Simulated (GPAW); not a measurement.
## Core-hole calculation of the O K edge in Ag2O (Pn-3m)

What does one-electron theory with a core hole give for the O K edge of Ag2O (Pn-3m)?

Calculated with GPAW 26.7.0; X-ray absorption from dipole matrix elements to empty bands, plane-wave PAW RPBE.

The database entry behind the starting cell is an old determination (1922), so it need not match the best structure at ambient conditions.

## Step 1: Starting point

It takes space group Pn-3m (No. 224, cubic). Conventional cell: a = 4.718 Å, b = 4.718 Å, c = 4.718 Å, α = 90.00°, β = 90.00°, γ = 90.00°. Nearest to Ag lie 2 O at 2.04 Å. Nearest to O lie 4 Ag at 2.04 Å. Farther neighbours and most contacts between anions are not listed.

Coordinates:

```xyz
6
Lattice="4.7180 0.0000 0.0000 0.0000 4.7180 0.0000 0.0000 0.0000 4.7180" Properties=species:S:1:pos:R:3 pbc="T T T"
Ag    3.5385    1.1795    3.5385
Ag    3.5385    3.5385    1.1795
Ag    1.1795    3.5385    3.5385
Ag    1.1795    1.1795    1.1795
O     2.3590    2.3590    2.3590
O     0.0000    0.0000    0.0000
```

## Step 2: The field without a hole

A plain self-consistent run shows whether there is a gap, which decides the set-up of the core-hole run.

Contents of scf.py:

```python
import numpy as np
from ase import Atoms
from ase.parallel import parprint, paropen
from gpaw import GPAW, PW, FermiDirac, Mixer, MixerDif, setup_paths
from gpaw.test import gen
setup_paths.insert(0, '.')
gen('O', name='nch1s', xcname='RPBE', corehole=(1, 0, 0), write_xml=True)
from gpaw.mpi import world
world.barrier()

atoms = Atoms('Ag4O2',
    cell=[[4.718, 0, 0],
     [0, 4.718, 0],
     [0, 0, 4.718]],
    scaled_positions=[[0.75, 0.25, 0.75],
     [0.75, 0.75, 0.25],
     [0.25, 0.75, 0.75],
     [0.25, 0.25, 0.25],
     [0.5, 0.5, 0.5],
     [0, 0, 0]],
    pbc=True)
atoms.calc = calc = GPAW(legacy_gpaw=True, mode=PW(500), xc='RPBE', setups={4: 'nch1s'},
    kpts={'size': (5, 5, 5), 'gamma': True}, occupations=FermiDirac(0.05),
    charge=0, mixer=Mixer(0.1, 5, 50), maxiter=150,
    convergence={'density': 0.0001}, txt='scf.txt')
energy = atoms.get_potential_energy() + calc.get_reference_energy()
ef = calc.get_fermi_level()
out = dict(energy=energy, fermi=ef, forces=atoms.get_forces().tolist())
parprint(f'all-electron energy {energy:.4f} eV, Fermi level {ef:.4f} eV')
ev = np.array([[calc.get_eigenvalues(k, s) for k in range(len(calc.get_ibz_k_points()))] for s in range(calc.get_number_of_spins())])
out['homo'], out['lumo'], out['counts'] = ev[ev < ef].max(), ev[ev > ef].min(), sorted(set((ev < ef).sum((0, 2)).tolist()))
out['filled'] = (ev[:, 0] < ef).sum(1).tolist()
import json
with paropen('out.json', 'w') as f:
    json.dump(out, f)
```

Command:

```
$ OMP_NUM_THREADS=1 mpirun -n 4 gpaw python scf.py
```

Numbers of over 12 decimals in the logs are rounded to 6 here.

Output:

```text
Input parameters:
  convergence: {density: 0.0001}
  kpts: {gamma: True,
         size: (5, 5, 5)}
  maxiter: 150
  mixer: {backend: pulay,
          beta: 0.1,
          method: separate,
          nmaxold: 5,
          weight: 50}
  mode: {ecut: 500.0,
         name: pw}
  occupations: {fixmagmom: False,
                name: fermi-dirac,
                width: 0.05}
  setups: {4: nch1s}
  xc: RPBE

Initialize ...

[... PAW data sets ...]

Reference energy: -582511.297804  # eV

Spin-paired calculation

[... convergence settings ...]
Symmetries present (total): 24
  [... symmetry matrices ...]

125 k-points: 5 x 5 x 5 Monkhorst-Pack grid
10 k-points in the irreducible part of the Brillouin zone
       k-points in crystal coordinates                weights
   0:     0.00000000    0.00000000    0.00000000          1/125
   1:     0.20000000    0.00000000    0.00000000          6/125
   2:     0.20000000    0.20000000    0.00000000         12/125
   3:     0.20000000    0.20000000    0.20000000          8/125
   4:     0.40000000    0.00000000    0.00000000          6/125
   5:     0.40000000    0.20000000    0.00000000         24/125
   6:     0.40000000    0.20000000    0.20000000         24/125
   7:     0.40000000    0.40000000    0.00000000         12/125
   8:     0.40000000    0.40000000    0.20000000         24/125
   9:     0.40000000    0.40000000    0.40000000          8/125

Wave functions: Plane wave expansion
  Cutoff energy: 500.000 eV
  Number of coefficients (min, max): 2601, 2674
  Pulay-stress correction: 0.000000 eV/Ang^3 (de/decut=0.000000)
  Using FFTW library
  Wavefunction extrapolation:
    Improved wavefunction reuse through dual PAW basis

Occupation numbers: Fermi-Dirac:
  width: 0.0500  # eV

Eigensolver
   Davidson(niter=2)

Densities:
  Coarse grid: 25*25*25 grid
  Fine grid: 50*50*50 grid
  Total Charge: 0.000000

Density mixing:
  Method: separate
  Backend: pulay
  Linear mixing parameter: 0.1
  old densities: 5
  Width of damping distribution: 1.1
  Damping of long wavelength oscillations: 50

[... Hamiltonian set-up ...]
Number of atoms: 6
Number of atomic orbitals: 56
Number of bands in calculation: 52
Number of valence electrons: 80
Bands to converge: occupied

... initialized

Initializing position-dependent things.

Density initialized from atomic densities
Creating initial wave functions:
  52 bands from LCAO basis set

Positions:
   0 Ag     3.538500    1.179500    3.538500    ( 0.0000,  0.0000,  0.0000)
   1 Ag     3.538500    3.538500    1.179500    ( 0.0000,  0.0000,  0.0000)
   2 Ag     1.179500    3.538500    3.538500    ( 0.0000,  0.0000,  0.0000)
   3 Ag     1.179500    1.179500    1.179500    ( 0.0000,  0.0000,  0.0000)
   4 O      2.359000    2.359000    2.359000    ( 0.0000,  0.0000,  0.0000)
   5 O      0.000000    0.000000    0.000000    ( 0.0000,  0.0000,  0.0000)

Unit cell:
           periodic     x           y           z      points  spacing
  1. axis:    yes    4.718000    0.000000    0.000000    25     0.1887
  2. axis:    yes    0.000000    4.718000    0.000000    25     0.1887
  3. axis:    yes    0.000000    0.000000    4.718000    25     0.1887

  Lengths:   4.718000   4.718000   4.718000
  Angles:   90.000000  90.000000  90.000000

Effective grid spacing dv^(1/3) = 0.1887

iter:   1   -22.644387
iter:   2   -20.379163   -1.59  -1.42
iter:   3   -18.872751   -1.54  -1.54
iter:   4   -19.025793   -2.49  -1.82
iter:   5   -18.877937   -2.86  -1.90
iter:   6   -18.834966   -2.50  -2.20
iter:   7   -18.828488   -3.79  -2.82
iter:   8   -18.828227c  -4.30  -3.14
iter:   9   -18.827356c  -4.83  -3.17
iter:  10   -18.827358c  -6.67  -4.03c
iter:  11   -18.827364c  -6.90  -4.10c
iter:  12   -18.827363c  -7.17  -4.32c
iter:  13   -18.827363c  -8.86c -4.81c

Converged after 13 iterations.

Dipole moment: (-0.000000, -0.000000, -0.000000) |e|*Ang

Energy contributions relative to reference atoms: (reference = -582511.297804)

Kinetic:        +34.526351
Potential:      -35.956782
External:        +0.000000
XC:             -17.871525
Entropy (-ST):   -0.002443
Local:           +0.475814
SIC:             +0.000000
--------------------------
Free energy:    -18.828584
Extrapolated:   -18.827363

Showing only first 2 kpts
 Kpt  Band  Eigenvalues  Occupancy
  0    38      5.00899    1.68417
  0    39      5.00899    1.68416
  0    40      5.05589    1.35219
  0    41      7.04842    0.00000

  1    38      4.88459    1.96932
  1    39      4.88459    1.96932
  1    40      5.51405    0.00044
  1    41      7.58587    0.00000

Fermi level: 5.09268

No gap
No difference between direct/indirect transitions

Forces in eV/Ang:
  0 Ag   -0.00158    0.00158   -0.00158
  1 Ag   -0.00158   -0.00158    0.00158
  2 Ag    0.00158   -0.00158   -0.00158
  3 Ag    0.00158    0.00158    0.00158
  4 O    -0.00000   -0.00000   -0.00000
  5 O    -0.00000   -0.00000   -0.00000
Scalar-relativistic atomic RPBE calculation for O (Oxygen, Z=8)
Core hole in 1s state (1s occupation: 2.0)
300 radial gridpoints.
|------------------------------------------------|
|------------------------------------------------|
[... the atom generator's iteration count ...]

Energy contributions:
-------------------------
Kinetic:      +74.967971
XC:            -8.356876
Potential:   -141.689200
-------------------------
Total:        -75.078106

state      eigenvalue         ekin         rmax
-----------------------------------------------
1s^2.0 :   -18.930403    29.206976        0.129
2s^2.0 :    -0.883499     3.220853        0.871
2p^4.0 :    -0.330146     2.528078        0.822
-----------------------------------------------
(units: Bohr and Hartree)

Generating PAW setup
Kinetic energy of the core from tauc = 58.460806
Cutoffs:
rc(s)=1.300
rc(p)=1.130
rc(d)=1.170
rc(vbar)=1.300
rc(comp)=1.260
rc(nct)=1.300

Kinetic energy of the core states: 58.413952
Charge: 0.0
Core electrons: 2.0
Valence electrons: 6.0
Pseudo-core charge: 0.000730
Shape function alpha=6.299
Pseudo-electron charge 5.686458
state    eigenvalue         norm
--------------------------------
2s(2) :    -0.883499     1.082694
*s    :     0.116501
2p(4) :    -0.330146     0.880085
*p    :     0.669854
*d    :     0.000000
--------------------------------

Diagonalizing with gridspacing h=0.050

state   all-electron     PAW
-------------------------------
2s:      -0.883499    -0.884611
2p:      -0.330146    -0.333898
*d:                    0.049600
*f:                    0.077138
-------------------------------
all-electron energy -582530.1252 eV, Fermi level 5.0927 eV
```

Wall time 11 s (4 MPI ranks of Intel Xeon Platinum 8559C (Emerald Rapids), shared host); peak memory 0.2 GiB; 42 s of CPU time.

The mesh shows no gap, so the system is treated as a metal and the core electron is put at the Fermi level (neutral cell).

## Step 3: Spectrum without a core hole, O atom 5

Without a hole the spectrum is the empty density of states of the right symmetry on the absorber, weighted by matrix elements. It needs only the small cell and serves as the baseline. The data set with a hole of occupation 0 only carries the core orbital.

The absorber has 4 Ag at 2.04 Å (tetrahedral, site symmetry -43m).

Contents of xas.py:

```python
import numpy as np
from ase import Atoms
from ase.parallel import parprint, paropen
from gpaw import GPAW, PW, FermiDirac, Mixer, MixerDif, setup_paths
from gpaw.test import gen
setup_paths.insert(0, '.')
gen('O', name='nch1s', xcname='RPBE', corehole=(1, 0, 0), write_xml=True)
from gpaw.mpi import world
world.barrier()

atoms = Atoms('Ag4O2',
    cell=[[4.718, 0, 0],
     [0, 4.718, 0],
     [0, 0, 4.718]],
    scaled_positions=[[0.75, 0.25, 0.75],
     [0.75, 0.75, 0.25],
     [0.25, 0.75, 0.75],
     [0.25, 0.25, 0.25],
     [0.5, 0.5, 0.5],
     [0, 0, 0]],
    pbc=True)
atoms.calc = calc = GPAW(legacy_gpaw=True, mode=PW(500), xc='RPBE', setups={4: 'nch1s'},
    kpts={'size': (7, 7, 7), 'gamma': True}, occupations=FermiDirac(0.1),
    charge=0, mixer=Mixer(0.1, 5, 50), maxiter=150,
    convergence={'density': 0.0001}, txt='scf.txt')
energy = atoms.get_potential_energy() + calc.get_reference_energy()
ef = calc.get_fermi_level()
out = dict(energy=energy, fermi=ef, forces=atoms.get_forces().tolist())
parprint(f'all-electron energy {energy:.4f} eV, Fermi level {ef:.4f} eV')
ev = np.array([[calc.get_eigenvalues(k, s) for k in range(len(calc.get_ibz_k_points()))] for s in range(calc.get_number_of_spins())])
out['homo'], out['lumo'], out['counts'] = ev[ev < ef].max(), ev[ev > ef].min(), sorted(set((ev < ef).sum((0, 2)).tolist()))
out['filled'] = (ev[:, 0] < ef).sum(1).tolist()

from ase.units import Ha
from gpaw.xas import dipole_matrix_elements
nb = int(calc.get_number_of_electrons() / 2) + 66
top, nb = nb, nb + 8 + nb // 12
nscf = calc.fixed_density(kpts={'size': (7, 7, 7), 'gamma': True}, nbands=nb,
    convergence={'bands': top, 'eigenstates': 1e-5}, maxiter=60, txt='nscf.txt')
cell = atoms.cell.array
ops = [cell.T @ U.T @ np.linalg.inv(cell.T) for U in nscf.wfs.kd.symmetry.op_scc]
E = np.arange(-25, 34, 0.1)
fwhm = np.interp(E, [4, 25], [0.9, 3.5])
Y, X, zero, highest = 0, 0, 1e9, 1e9
for spin in range(nscf.get_number_of_spins()):
    wfs = nscf.wfs
    A = dipole_matrix_elements(wfs.setups[4])
    eps = np.zeros((wfs.kd.nibzkpts, nb))
    d = np.zeros((3, A.shape[1], wfs.kd.nibzkpts, nb), complex)
    for kpt in wfs.kpt_u:
        if kpt.s == spin and 4 in kpt.P_ani:
            eps[kpt.k] = kpt.eps_n * Ha
            d[:, :, kpt.k] = (kpt.weight * wfs.nspins / 2) ** 0.5 * np.inner(A, kpt.P_ani[4])
    world.sum(eps)
    world.sum(d)
    T = np.einsum('amkn,bmkn->abkn', d, d.conj()).real
    T = sum(np.einsum('ai,ijkn,bj->abkn', R, T, R) for R in ops) / len(ops)
    empty = eps > ef
    zero, highest = min(zero, eps[empty].min()), min(highest, eps[:, top - 1].min())
    lines = [(eps, T, empty)] if spin == 0 else lines + [(eps, T, empty)]
for eps, T, empty in lines:
    f = np.einsum('aakn->akn', T).reshape(3, -1)
    x = eps.ravel() - zero
    w = np.interp(x, E, fwhm) / 2.35482
    g = np.exp(-0.5 * ((E[:, None] - x) / w) ** 2) / (w * (2 * np.pi) ** 0.5)
    Y = Y + (f * empty.ravel()) @ g.T
    X = X + (f * ~empty.ravel()) @ g.T
out.update(E=E.round(2).tolist(), xas=Y.tolist(), xes=X.tolist(), zero=zero, valid=highest - zero, nk=len(eps), nb=nb)
for i in range(0, len(E), 10):
    parprint(f'{E[i]:7.2f}', *(f'{v:10.3e}' for v in Y[:, i]))
import json
with paropen('out.json', 'w') as f:
    json.dump(out, f)
```

Command:

```
$ OMP_NUM_THREADS=1 mpirun -n 4 gpaw python xas.py
```

Output:

```text
Input parameters:
  convergence: {density: 0.0001}
  kpts: {gamma: True,
         size: (7, 7, 7)}
  maxiter: 150
  mixer: {backend: pulay,
          beta: 0.1,
          method: separate,
          nmaxold: 5,
          weight: 50}
  mode: {ecut: 500.0,
         name: pw}
  occupations: {fixmagmom: False,
                name: fermi-dirac,
                width: 0.1}
  setups: {4: nch1s}
  xc: RPBE

Initialize ...

[...]
*p    :     0.669854
*d    :     0.000000
--------------------------------

Diagonalizing with gridspacing h=0.050

state   all-electron     PAW
-------------------------------
2s:      -0.883499    -0.884611
2p:      -0.330146    -0.333898
*d:                    0.049600
*f:                    0.077138
-------------------------------
all-electron energy -582530.1298 eV, Fermi level 5.1883 eV
[...]
32.00  4.213e-05  4.213e-05  4.213e-05
  33.00  4.185e-05  4.185e-05  4.185e-05
[key lines of the parts left out:]
Converged after 13 iterations.
Dipole moment: (-0.000000, 0.000000, -0.000000) |e|*Ang
Free energy:    -18.837222
Fermi level: 5.18826
```

It took 35 s on 4 MPI ranks; peak memory 0.3 GiB.

The O K spectrum, O atom 5, no core hole (energy from the lowest empty level; intensity scaled to a mean of 1 over the first 20 eV):

| E (eV) | intensity |
| --- | --- |
| -2.00 | 0.00 |
| -1.25 | 0.00 |
| -0.50 | 0.01 |
| 0.25 | 0.17 |
| 1.00 | 0.69 |
| 1.75 | 1.62 |
| 2.50 | 2.54 |
| 3.25 | 2.55 |
| 4.00 | 1.30 |
| 4.75 | 1.23 |
| 5.50 | 0.94 |
| 6.25 | 0.83 |
| 7.00 | 1.02 |
| 7.75 | 0.84 |
| 8.50 | 0.68 |
| 9.25 | 0.73 |
| 10.00 | 0.94 |
| 10.75 | 1.24 |
| 11.50 | 1.41 |
| 12.25 | 1.34 |
| 13.00 | 1.09 |
| 13.75 | 0.84 |
| 14.50 | 0.67 |
| 15.25 | 0.58 |
| 16.00 | 0.56 |
| 16.75 | 0.56 |
| 17.50 | 0.54 |
| 18.25 | 0.54 |
| 19.00 | 0.60 |
| 19.75 | 0.68 |
| 20.50 | 0.74 |
| 21.25 | 0.73 |
| 22.00 | 0.70 |
| 22.75 | 0.70 |
| 23.50 | 0.75 |
| 24.25 | 0.82 |
| 25.00 | 0.87 |
| 25.75 | 0.87 |
| 26.50 | 0.85 |
| 27.25 | 0.81 |
| 28.00 | 0.76 |
| 28.75 | 0.71 |
| 29.50 | 0.66 |
| 30.25 | 0.60 |
| 31.00 | 0.54 |
| 31.75 | 0.51 |

Main maxima below 24 eV (height): 2.9 eV (2.74), 4.8 eV (1.23), 7.0 eV (1.02) and 11.6 eV (1.42). A K edge sees empty p states on the absorber.

The same matrix elements for filled bands give the O K emission of O atom 5 (ground-state approximation; energy from the lowest empty level, largest value 1):

| E (eV) | emission |
| --- | --- |
| -24.00 | 0.00 |
| -23.25 | 0.00 |
| -22.50 | 0.00 |
| -21.75 | 0.00 |
| -21.00 | 0.00 |
| -20.25 | 0.00 |
| -19.50 | 0.00 |
| -18.75 | 0.00 |
| -18.00 | 0.00 |
| -17.25 | 0.00 |
| -16.50 | 0.00 |
| -15.75 | 0.00 |
| -15.00 | 0.00 |
| -14.25 | 0.00 |
| -13.50 | 0.00 |
| -12.75 | 0.00 |
| -12.00 | 0.00 |
| -11.25 | 0.00 |
| -10.50 | 0.00 |
| -9.75 | 0.00 |
| -9.00 | 0.00 |
| -8.25 | 0.00 |
| -7.50 | 0.27 |
| -6.75 | 0.99 |
| -6.00 | 0.75 |
| -5.25 | 0.83 |
| -4.50 | 0.24 |
| -3.75 | 0.16 |
| -3.00 | 0.28 |
| -2.25 | 0.63 |
| -1.50 | 0.51 |
| -0.75 | 0.46 |
| 0.00 | 0.06 |
| 0.75 | 0.00 |
| 1.50 | 0.00 |
| 2.25 | 0.00 |
| 3.00 | 0.00 |

Emission maxima: -6.8 eV (1.00), -5.4 eV (0.89) and -2.2 eV (0.64).

## Step 4: Reference energy of the supercell

The photon energy needs a difference of total energies, so the cell and mesh of the coming hole run are first run without a hole.

scf.py: that of step 2 with these lines changed.

```diff
@@ -10,15 +10,21 @@
 
-atoms = Atoms('Ag4O2',
-    cell=[[4.718, 0, 0],
-     [0, 4.718, 0],
-     [0, 0, 4.718]],
-    scaled_positions=[[0.75, 0.25, 0.75],
-     [0.75, 0.75, 0.25],
-     [0.25, 0.75, 0.75],
-     [0.25, 0.25, 0.25],
-     [0.5, 0.5, 0.5],
-     [0, 0, 0]],
+atoms = Atoms('Ag8O4',
+    cell=[[4.718, 0, 4.718],
+     [0, 4.718, 4.718],
+     [0, -4.718, 4.718]],
+    scaled_positions=[[0.75, 0.125, 0.875],
+     [0.75, 0.625, 0.375],
+     [0.75, 0.125, 0.375],
+     [0.75, 0.625, 0.875],
+     [0.25, 0.625, 0.875],
+     [0.25, 0.125, 0.375],
+     [0.25, 0.125, 0.875],
+     [0.25, 0.625, 0.375],
+     [0.5, 0.25, 0.75],
+     [0.5, 0.75, 0.25],
+     [0, 0, 0],
+     [0, 0.5, 0.5]],
     pbc=True)
-atoms.calc = calc = GPAW(legacy_gpaw=True, mode=PW(500), xc='RPBE', setups={4: 'nch1s'},
-    kpts={'size': (5, 5, 5), 'gamma': True}, occupations=FermiDirac(0.05),
+atoms.calc = calc = GPAW(legacy_gpaw=True, mode=PW(500), xc='RPBE', setups={8: 'nch1s'},
+    kpts={'size': (5, 5, 5), 'gamma': True}, occupations=FermiDirac(0.1),
     charge=0, mixer=Mixer(0.1, 5, 50), maxiter=150,
```

Command:

```
$ OMP_NUM_THREADS=1 mpirun -n 4 gpaw python scf.py
```

Output:

```text
Input parameters:
  convergence: {density: 0.0001}
  kpts: {gamma: True,
         size: (5, 5, 5)}
  maxiter: 150
  mixer: {backend: pulay,
          beta: 0.1,
          method: separate,
          nmaxold: 5,
          weight: 50}
  mode: {ecut: 500.0,
         name: pw}
  occupations: {fixmagmom: False,
                name: fermi-dirac,
                width: 0.1}
  setups: {8: nch1s}
  xc: RPBE

Initialize ...

[...]
2s(2) :    -0.883499     1.082694
*s    :     0.116501
2p(4) :    -0.330146     0.880085
*p    :     0.669854
*d    :     0.000000
--------------------------------

Diagonalizing with gridspacing h=0.050

state   all-electron     PAW
-------------------------------
2s:      -0.883499    -0.884611
2p:      -0.330146    -0.333898
*d:                    0.049600
*f:                    0.077138
-------------------------------
all-electron energy -1165060.2540 eV, Fermi level 5.1905 eV
[key lines of the parts left out:]
Converged after 13 iterations.
Dipole moment: (-0.000000, -33.781639, -0.000000) |e|*Ang
Free energy:    -37.668594
Fermi level: 5.19050
```

Wall time 47 s (4 MPI ranks); peak memory 0.27 GiB.

Reference energy: -1165060.254 eV with the cores included.

(Continued in part 2 of 3.)

[Banner, clock and machine lines of the logs are left out without a mark of their own.]

[Logs are printed without paths, hosts, clocks, repeated set-up lines and the standing remarks that a program may print on its own settings, such as how far it seeks lower states.]

[Hosts, paths, dates, database ids (printed as entryN), source tags and the programs' standing remarks are cut or masked in the printed files.]

[Lists of maxima count a maximum above −3 eV only where it reaches 4 % of the highest in the window and stands out from its surroundings by 2 % of it (1.5 % where it reaches 55 %); shoulders and weaker maxima are passed over, and of the rest the first, up to two pre-edge ones and the few strongest are named.]
